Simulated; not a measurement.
Records of electronic-structure calculations.

Localised basis functions on P-1 (COD entry) HgC4F6, size series (88 atoms). The cell holds 88 atoms: 8 Hg, 32 C and 48 F. Its edges and angles: a = 9.912 Å, b = 11.466 Å, c = 12.788 Å, α = 104.6°, β = 109.3°, γ = 107.2°. It derives from HgC4F6 (P-1, COD entry), repeated 2×2×2. P-1 (COD entry) HgC4F6 (cell 4.956, 5.733, 6.394, 104.6, 109.3, 107.2), 2 x 2 x 2 conventional cells; ideal positions. The calculation used Kohn-Sham DFT, PBE, PAW (set soft_2), plane waves (and 2 further levels or steps), with cutoff 420 eV, 2×1×1 k-mesh, Gaussian occupations, smearing width 0.025 eV in one of its runs. The free energy per atom is -1787.2156 eV/atom. The density is 3.987 g/cm³ and the pressure is 8.064 GPa. The r.m.s. force component is 0.6015 eV/Å. The spacing of highest filled and lowest empty level is 3.554 eV and the wall time of the 5 DFT runs is 6.2 min. It took 6 runs, 6.3 min in all on 8 threads of Arm Neoverse V2, shared host (the runs of this entry). Against plane waves at 420 eV, the forces differ by 3.9 meV/Å (0.65 %) with support functions medium. At 88 atoms the fastest of the runs at a preset level, support functions low, takes roughly 5.5 times the time of plane waves (whose run also made extra analyses, so the like-for-like ratio is larger), in 12 SCF cycles against 8. Spin–orbit coupling is left out, which matters for the levels of the heavy elements.

[Hosts, paths, dates, database ids (printed as entryN), source tags and the programs' standing remarks are cut or masked in the printed files.]
